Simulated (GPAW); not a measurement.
**Mg K ELNES/XANES of MgSe (Fm-3m) from DFT**

Aim: the near-edge shape at the Mg K edge of MgSe (Fm-3m), and what the core hole does to it.

Calculated with GPAW 26.7.0; X-ray absorption from dipole matrix elements to empty bands, plane-wave PAW PBE.

The database entry behind the starting cell differs from later determinations by our own check (0.1 to 0.3 % short, probably kX units), so it need not match the best structure at ambient conditions.

### Step 1. Starting point

Symmetry: Fm-3m, No. 225, cubic system. Conventional cell: a = 5.451 Å, b = 5.451 Å, c = 5.451 Å, α = 90.00°, β = 90.00°, γ = 90.00°. Nearest to Se lie 6 Mg at 2.73 Å. Mg has 6 Se at 2.73 Å nearest. Farther neighbours and most contacts between anions are not listed.

Coordinates:

```xyz
2
Lattice="0.0000 2.7255 2.7255 2.7255 0.0000 2.7255 2.7255 2.7255 0.0000" Properties=species:S:1:pos:R:3 pbc="T T T"
Se    2.7255    2.7255    2.7255
Mg    0.0000    0.0000    0.0000
```

### Step 2. The field without a hole

The ground state comes first: it tells whether the system has a gap, which decides how the excited electron is treated.

Contents of scf.py:

```python
import numpy as np
from ase import Atoms
from ase.parallel import parprint, paropen
from gpaw import GPAW, PW, FermiDirac, Mixer, MixerDif, setup_paths
from gpaw.test import gen
setup_paths.insert(0, '.')
gen('Mg', name='nch1s', xcname='PBE', corehole=(1, 0, 0), write_xml=True)
from gpaw.mpi import world
world.barrier()

atoms = Atoms('SeMg',
    cell=[[0, 2.7255, 2.7255],
     [2.7255, 0, 2.7255],
     [2.7255, 2.7255, 0]],
    scaled_positions=[[0.5, 0.5, 0.5],
     [0, 0, 0]],
    pbc=True)
atoms.calc = calc = GPAW(legacy_gpaw=True, mode=PW(430), xc='PBE', setups={1: 'nch1s'},
    kpts={'size': (8, 8, 8), 'gamma': True}, occupations=FermiDirac(0.05),
    charge=0, mixer=Mixer(0.1, 5, 50), maxiter=150,
    convergence={'density': 0.0001}, txt='scf.txt')
energy = atoms.get_potential_energy() + calc.get_reference_energy()
ef = calc.get_fermi_level()
out = dict(energy=energy, fermi=ef, forces=atoms.get_forces().tolist())
parprint(f'all-electron energy {energy:.4f} eV, Fermi level {ef:.4f} eV')
ev = np.array([[calc.get_eigenvalues(k, s) for k in range(len(calc.get_ibz_k_points()))] for s in range(calc.get_number_of_spins())])
out['homo'], out['lumo'], out['counts'] = ev[ev < ef].max(), ev[ev > ef].min(), sorted(set((ev < ef).sum((0, 2)).tolist()))
out['filled'] = (ev[:, 0] < ef).sum(1).tolist()
import json
with paropen('out.json', 'w') as f:
    json.dump(out, f)
```

Command:

```bash
$ OMP_NUM_THREADS=1 mpirun -n 4 gpaw python scf.py
```

Numbers of over 12 decimals in the logs are rounded to 6 here.

What it wrote:

```text
Input parameters:
  convergence: {density: 0.0001}
  kpts: {gamma: True,
         size: (8, 8, 8)}
  maxiter: 150
  mixer: {backend: pulay,
          beta: 0.1,
          method: separate,
          nmaxold: 5,
          weight: 50}
  mode: {ecut: 430.0,
         name: pw}
  occupations: {fixmagmom: False,
                name: fermi-dirac,
                width: 0.05}
  setups: {1: nch1s}
  xc: PBE

Initialize ...

[... PAW data sets ...]

Reference energy: -71553.177224  # eV

Spin-paired calculation

[... convergence settings ...]
Symmetries present (total): 48
  [... symmetry matrices ...]

512 k-points: 8 x 8 x 8 Monkhorst-Pack grid + [1/16,1/16,1/16]
29 k-points in the irreducible part of the Brillouin zone
       k-points in crystal coordinates                weights
   0:     0.00000000    0.00000000    0.00000000          1/512
   1:     0.12500000    0.12500000    0.00000000          6/512
   2:     0.12500000    0.12500000    0.12500000          8/512
   3:     0.25000000    0.12500000    0.12500000         12/512
   4:     0.25000000    0.25000000    0.00000000          6/512
   5:     0.25000000    0.25000000    0.12500000         24/512
   6:     0.25000000    0.25000000    0.25000000          8/512
   7:     0.37500000    0.25000000   -0.37500000         24/512
   8:     0.37500000    0.25000000    0.12500000         24/512
   9:     0.37500000    0.25000000    0.25000000         24/512
          ...
  28:     0.50000000    0.50000000    0.50000000          4/512

Wave functions: Plane wave expansion
  Cutoff energy: 430.000 eV
  Number of coefficients (min, max): 790, 869
  Pulay-stress correction: 0.000000 eV/Ang^3 (de/decut=0.000000)
  Using FFTW library
  Wavefunction extrapolation:
    Improved wavefunction reuse through dual PAW basis

Occupation numbers: Fermi-Dirac:
  width: 0.0500  # eV

Eigensolver
   Davidson(niter=2)

Densities:
  Coarse grid: 20*20*20 grid
  Fine grid: 40*40*40 grid
  Total Charge: 0.000000

Density mixing:
  Method: separate
  Backend: pulay
  Linear mixing parameter: 0.1
  old densities: 5
  Width of damping distribution: 1.1
  Damping of long wavelength oscillations: 50

[... Hamiltonian set-up ...]
Number of atoms: 2
Number of atomic orbitals: 12
Number of bands in calculation: 12
Number of valence electrons: 16
Bands to converge: occupied

... initialized

Initializing position-dependent things.

Density initialized from atomic densities
Creating initial wave functions:
  12 bands from LCAO basis set

                Se

       Mg

Atomic positions and initial magnetic moments

Positions:
   0 Se     2.725500    2.725500    2.725500    ( 0.0000,  0.0000,  0.0000)
   1 Mg     0.000000    0.000000    0.000000    ( 0.0000,  0.0000,  0.0000)

Unit cell:
           periodic     x           y           z      points  spacing
  1. axis:    yes    0.000000    2.725500    2.725500    20     0.1574
  2. axis:    yes    2.725500    0.000000    2.725500    20     0.1574
  3. axis:    yes    2.725500    2.725500    0.000000    20     0.1574

  Lengths:   3.854439   3.854439   3.854439
  Angles:   60.000000  60.000000  60.000000

Effective grid spacing dv^(1/3) = 0.1717

iter:   1    -7.752063
iter:   2    -7.681240   -0.82  -1.18
iter:   3    -7.540554   -1.13  -1.25
iter:   4    -7.548850   -1.80  -1.67
iter:   5    -7.549775   -2.54  -1.91
iter:   6    -7.549706c  -3.22  -2.77
iter:   7    -7.549613c  -4.31  -2.89
iter:   8    -7.549511c  -5.13  -3.26
iter:   9    -7.549518c  -6.18  -3.62
iter:  10    -7.549513c  -6.40  -4.11c
iter:  11    -7.549513c  -7.60c -4.83c

Converged after 11 iterations.

Dipole moment: (0.000000, 0.000000, 0.000000) |e|*Ang

Energy contributions relative to reference atoms: (reference = -71553.177224)

Kinetic:        +10.750054
Potential:       -8.905598
External:        +0.000000
XC:              -9.301078
Entropy (-ST):   -0.000000
Local:           -0.092891
SIC:             +0.000000
--------------------------
Free energy:     -7.549513
Extrapolated:    -7.549513

Showing only first 2 kpts
 Kpt  Band  Eigenvalues  Occupancy
  0     6      4.95794    2.00000
  0     7      4.95794    2.00000
  0     8      7.57945    0.00000
  0     9     12.38661    0.00000

  1     6      4.60514    2.00000
  1     7      4.60514    2.00000
  1     8      8.94826    0.00000
  1     9     12.56971    0.00000

Fermi level: 5.89819

Gap: 1.822 eV
Transition (v -> c):
  (s=0, k=0, n=7, [0.00, 0.00, 0.00]) -> (s=0, k=24, n=8, [0.50, 0.50, 0.00])
Direct/indirect transitions are different
Direct gap: 2.622 eV
Transition at: (s=0, k=0, n=7, [0.00, 0.00, 0.00])

Forces in eV/Ang:
  0 Se    0.00000    0.00000    0.00000
  1 Mg    0.00000    0.00000    0.00000
Scalar-relativistic atomic PBE calculation for Mg (Magnesium, Z=12)
Core hole in 1s state (1s occupation: 2.0)
450 radial gridpoints.
|------------------------------------------------|
|------------------------------------------------|
[... the atom generator's iteration count ...]

Energy contributions:
-------------------------
Kinetic:     +200.487942
XC:           -16.336817
Potential:   -384.421890
-------------------------
Total:       -200.270765

state      eigenvalue         ekin         rmax
-----------------------------------------------
1s^2.0 :   -46.286999    67.501710        0.085
2s^2.0 :    -2.934062     8.686765        0.547
2p^6.0 :    -1.712990     7.800233        0.479
3s^2.0 :    -0.172913     0.654798        2.555
3p^0.0 :    -0.048879     0.333529        3.474
-----------------------------------------------
(units: Bohr and Hartree)

Generating PAW setup
Kinetic energy of the core from tauc = 135.251255
Cutoffs:
rc(s)=2.060
rc(p)=2.050
rc(d)=1.960
rc(vbar)=2.000
rc(comp)=1.950
rc(nct)=2.060

Kinetic energy of the core states: 135.003419
Charge: 0.0
Core electrons: 2.0
Valence electrons: 10.0
Pseudo-core charge: 0.000000
Shape function alpha=2.630
Pseudo-electron charge 2.896597
state    eigenvalue         norm
--------------------------------
2s(2) :    -2.934062     0.142341
3s(2) :    -0.172913     1.007240
2p(6) :    -1.712990     0.099573
3p(0) :    -0.048879     0.994108
*d    :     0.000000
--------------------------------

Diagonalizing with gridspacing h=0.050

state   all-electron     PAW
-------------------------------
2s:      -2.934062    -2.934642
2p:      -1.712990    -1.713842
*d:                    0.031038
*f:                    0.066960
-------------------------------
all-electron energy -71560.7267 eV, Fermi level 5.8982 eV
```

It took 3.3 s on 4 MPI ranks of Arm Neoverse V2, shared host; peak memory 0.16 GiB; 13 s of CPU time.

The mesh shows a gap of 1.82 eV, so the hole is first treated in a charged cell, without the excited electron.

### Step 3. Spectrum without a core hole, Mg atom 2

Without a hole the spectrum is the empty density of states of the right symmetry on the absorber, weighted by matrix elements. It needs only the small cell and serves as the baseline. The data set with a hole of occupation 0 only carries the core orbital.

The absorber has 6 Se at 2.73 Å (octahedral, site symmetry m-3m).

Contents of xas.py:

```python
import numpy as np
from ase import Atoms
from ase.parallel import parprint, paropen
from gpaw import GPAW, PW, FermiDirac, Mixer, MixerDif, setup_paths
from gpaw.test import gen
setup_paths.insert(0, '.')
gen('Mg', name='nch1s', xcname='PBE', corehole=(1, 0, 0), write_xml=True)
from gpaw.mpi import world
world.barrier()

atoms = Atoms('SeMg',
    cell=[[0, 2.7255, 2.7255],
     [2.7255, 0, 2.7255],
     [2.7255, 2.7255, 0]],
    scaled_positions=[[0.5, 0.5, 0.5],
     [0, 0, 0]],
    pbc=True)
atoms.calc = calc = GPAW(legacy_gpaw=True, mode=PW(430), xc='PBE', setups={1: 'nch1s'},
    kpts={'size': (8, 8, 8), 'gamma': True}, occupations=FermiDirac(0.02),
    charge=0, mixer=Mixer(0.1, 5, 50), maxiter=150,
    convergence={'density': 0.0001}, txt='scf.txt')
energy = atoms.get_potential_energy() + calc.get_reference_energy()
ef = calc.get_fermi_level()
out = dict(energy=energy, fermi=ef, forces=atoms.get_forces().tolist())
parprint(f'all-electron energy {energy:.4f} eV, Fermi level {ef:.4f} eV')
ev = np.array([[calc.get_eigenvalues(k, s) for k in range(len(calc.get_ibz_k_points()))] for s in range(calc.get_number_of_spins())])
out['homo'], out['lumo'], out['counts'] = ev[ev < ef].max(), ev[ev > ef].min(), sorted(set((ev < ef).sum((0, 2)).tolist()))
out['filled'] = (ev[:, 0] < ef).sum(1).tolist()

from ase.units import Ha
from gpaw.xas import dipole_matrix_elements
nb = int(calc.get_number_of_electrons() / 2) + 27
top = nb
nscf = calc.fixed_density(kpts={'size': (7, 7, 7), 'gamma': True},
    convergence={'eigenstates': 1.0}, txt='nscf.txt')
nscf.diagonalize_full_hamiltonian(nbands=nb)
cell = atoms.cell.array
ops = [cell.T @ U.T @ np.linalg.inv(cell.T) for U in nscf.wfs.kd.symmetry.op_scc]
filled = [8]  # bands filled in the ground state, by spin
E = np.arange(-25, 34, 0.1)
fwhm = np.interp(E, [4, 25], [0.9, 3.5])
Y, X, zero, highest = 0, 0, 1e9, 1e9
for spin in range(nscf.get_number_of_spins()):
    wfs = nscf.wfs
    A = dipole_matrix_elements(wfs.setups[1])
    eps = np.zeros((wfs.kd.nibzkpts, nb))
    d = np.zeros((3, A.shape[1], wfs.kd.nibzkpts, nb), complex)
    for kpt in wfs.kpt_u:
        if kpt.s == spin and 1 in kpt.P_ani:
            eps[kpt.k] = kpt.eps_n * Ha
            d[:, :, kpt.k] = (kpt.weight * wfs.nspins / 2) ** 0.5 * np.inner(A, kpt.P_ani[1])
    world.sum(eps)
    world.sum(d)
    T = np.einsum('amkn,bmkn->abkn', d, d.conj()).real
    T = sum(np.einsum('ai,ijkn,bj->abkn', R, T, R) for R in ops) / len(ops)
    empty = np.ones_like(eps, bool) & (np.arange(nb) >= filled[spin])
    zero, highest = min(zero, eps[empty].min()), min(highest, eps[:, top - 1].min())
    lines = [(eps, T, empty)] if spin == 0 else lines + [(eps, T, empty)]
for eps, T, empty in lines:
    f = np.einsum('aakn->akn', T).reshape(3, -1)
    x = eps.ravel() - zero
    w = np.interp(x, E, fwhm) / 2.35482
    g = np.exp(-0.5 * ((E[:, None] - x) / w) ** 2) / (w * (2 * np.pi) ** 0.5)
    Y = Y + (f * empty.ravel()) @ g.T
    X = X + (f * ~empty.ravel()) @ g.T
out.update(E=E.round(2).tolist(), xas=Y.tolist(), xes=X.tolist(), zero=zero, valid=highest - zero, nk=len(eps), nb=nb)
for i in range(0, len(E), 10):
    parprint(f'{E[i]:7.2f}', *(f'{v:10.3e}' for v in Y[:, i]))
import json
with paropen('out.json', 'w') as f:
    json.dump(out, f)
```

Command:

```bash
$ OMP_NUM_THREADS=1 mpirun -n 4 gpaw python xas.py
```

What it wrote:

```text
Input parameters:
  convergence: {density: 0.0001}
  kpts: {gamma: True,
         size: (8, 8, 8)}
  maxiter: 150
  mixer: {backend: pulay,
          beta: 0.1,
          method: separate,
          nmaxold: 5,
          weight: 50}
  mode: {ecut: 430.0,
         name: pw}
  occupations: {fixmagmom: False,
                name: fermi-dirac,
                width: 0.02}
  setups: {1: nch1s}
  xc: PBE

Initialize ...

[...]
*d    :     0.000000
--------------------------------

Diagonalizing with gridspacing h=0.050

state   all-electron     PAW
-------------------------------
2s:      -2.934062    -2.934642
2p:      -1.712990    -1.713842
*d:                    0.031038
*f:                    0.066960
-------------------------------
all-electron energy -71560.7267 eV, Fermi level 5.5824 eV
[...]
32.00  4.236e-06  4.236e-06  4.236e-06
  33.00  3.784e-06  3.784e-06  3.784e-06
[key lines of the parts left out:]
Converged after 11 iterations.
Dipole moment: (0.000000, 0.000000, 0.000000) |e|*Ang
Free energy:     -7.549513
Fermi level: 5.58240
```

Elapsed: 10 s, on 4 MPI ranks; peak memory 0.25 GiB; 41 s of CPU time.

The Mg K spectrum, Mg atom 2, no core hole (energy from the lowest empty level; intensity scaled to a mean of 1 over the first 20 eV):

```csv
E (eV),intensity
-2.0,0.00
-1.4,0.00
-0.8,0.00
-0.2,0.01
0.4,0.04
1.0,0.19
1.6,0.33
2.2,0.67
2.8,0.82
3.4,0.79
4.0,1.38
4.6,1.75
5.2,1.57
5.8,1.43
6.4,1.39
7.0,1.04
7.6,0.82
8.2,1.01
8.8,1.40
9.4,1.77
10.0,1.69
10.6,1.27
11.2,1.03
11.8,0.99
12.4,0.90
13.0,0.84
13.6,0.95
14.2,1.08
14.8,1.08
15.4,0.96
16.0,0.87
16.6,0.87
17.2,0.91
17.8,0.91
18.4,0.85
19.0,0.77
19.6,0.72
20.2,0.71
20.8,0.76
21.4,0.84
22.0,0.95
22.6,1.05
23.2,1.14
23.8,1.19
24.4,1.20
25.0,1.18
25.6,1.14
26.2,1.10
26.8,1.07
27.4,1.04
28.0,1.00
28.6,0.96
29.2,0.90
29.8,0.82
30.4,0.73
31.0,0.62
31.6,0.53
```

Main maxima below 24 eV (height): 2.6 eV (0.89), 4.7 eV (1.76), 9.6 eV (1.81), 14.5 eV (1.10) and 17.5 eV (0.92). A K edge sees empty p states on the absorber.

The same matrix elements for filled bands give the Mg K emission of Mg atom 2 (ground-state approximation; energy from the lowest empty level, largest value 1):

```csv
E (eV),emission
-24.00,0.00
-23.25,0.00
-22.50,0.00
-21.75,0.00
-21.00,0.00
-20.25,0.00
-19.50,0.00
-18.75,0.00
-18.00,0.00
-17.25,0.00
-16.50,0.00
-15.75,0.00
-15.00,0.02
-14.25,0.18
-13.50,0.21
-12.75,0.01
-12.00,0.00
-11.25,0.00
-10.50,0.00
-9.75,0.00
-9.00,0.00
-8.25,0.00
-7.50,0.00
-6.75,0.14
-6.00,0.61
-5.25,0.48
-4.50,0.74
-3.75,0.98
-3.00,0.76
-2.25,0.22
-1.50,0.02
-0.75,0.00
0.00,0.00
0.75,0.00
1.50,0.00
2.25,0.00
3.00,0.00
```

Emission maxima: -13.8 eV (0.28), -6.0 eV (0.61) and -3.6 eV (1.00).

### Step 4. Reference energy of the supercell

The photon energy needs a difference of total energies, so the cell and mesh of the coming hole run are first run without a hole.

scf.py: that of step 2 with these lines changed.

```diff
@@ -10,11 +10,21 @@
 
-atoms = Atoms('SeMg',
-    cell=[[0, 2.7255, 2.7255],
-     [2.7255, 0, 2.7255],
-     [2.7255, 2.7255, 0]],
-    scaled_positions=[[0.5, 0.5, 0.5],
-     [0, 0, 0]],
+atoms = Atoms('Se6Mg6',
+    cell=[[2.7255, 2.7255, -5.451],
+     [2.7255, 5.451, 2.7255],
+     [5.451, -2.7255, -2.7255]],
+    scaled_positions=[[0.75, 0.75, 0.25],
+     [0.91666667, 0.25, 0.41666667],
+     [0.08333333, 0.75, 0.58333333],
+     [0.25, 0.25, 0.75],
+     [0.41666667, 0.75, 0.91666667],
+     [0.58333333, 0.25, 0.08333333],
+     [0, 0, 0],
+     [0.16666667, 0.5, 0.16666667],
+     [0.33333333, 0, 0.33333333],
+     [0.5, 0.5, 0.5],
+     [0.66666667, 0, 0.66666667],
+     [0.83333333, 0.5, 0.83333333]],
     pbc=True)
-atoms.calc = calc = GPAW(legacy_gpaw=True, mode=PW(430), xc='PBE', setups={1: 'nch1s'},
-    kpts={'size': (8, 8, 8), 'gamma': True}, occupations=FermiDirac(0.05),
+atoms.calc = calc = GPAW(legacy_gpaw=True, mode=PW(430), xc='PBE', setups={6: 'nch1s'},
+    kpts={'size': (3, 3, 3), 'gamma': True}, occupations=FermiDirac(0.02),
     charge=0, mixer=Mixer(0.1, 5, 50), maxiter=150,
```

Command:

```bash
$ OMP_NUM_THREADS=1 mpirun -n 4 gpaw python scf.py
```

What it wrote:

```text
Input parameters:
  convergence: {density: 0.0001}
  kpts: {gamma: True,
         size: (3, 3, 3)}
  maxiter: 150
  mixer: {backend: pulay,
          beta: 0.1,
          method: separate,
          nmaxold: 5,
          weight: 50}
  mode: {ecut: 430.0,
         name: pw}
  occupations: {fixmagmom: False,
                name: fermi-dirac,
                width: 0.02}
  setups: {6: nch1s}
  xc: PBE

Initialize ...

[...]
2s(2) :    -2.934062     0.142341
3s(2) :    -0.172913     1.007240
2p(6) :    -1.712990     0.099573
3p(0) :    -0.048879     0.994108
*d    :     0.000000
--------------------------------

Diagonalizing with gridspacing h=0.050

state   all-electron     PAW
-------------------------------
2s:      -2.934062    -2.934642
2p:      -1.712990    -1.713842
*d:                    0.031038
*f:                    0.066960
-------------------------------
all-electron energy -429364.3458 eV, Fermi level 5.7724 eV
[key lines of the parts left out:]
Converged after 13 iterations.
Dipole moment: (-0.000000, 0.000000, 0.000000) |e|*Ang
Free energy:    -45.283460
Fermi level: 5.77238
```

Wall time 16 s (4 MPI ranks); peak memory 0.23 GiB.

Reference energy: -429364.346 eV with the cores included.

[end of part 1 of 2]

[Banner, clock and machine lines of the logs are left out without a mark of their own.]

[Logs are printed without paths, hosts, clocks, repeated set-up lines and the standing remarks that a program may print on its own settings, such as how far it seeks lower states.]

[Hosts, paths, dates, database ids (printed as entryN), source tags and the programs' standing remarks are cut or masked in the printed files.]

[Lists of maxima count a maximum above −3 eV only where it reaches 4 % of the highest in the window and stands out from its surroundings by 2 % of it (1.5 % where it reaches 55 %); shoulders and weaker maxima are passed over, and of the rest the first, up to two pre-edge ones and the few strongest are named.]
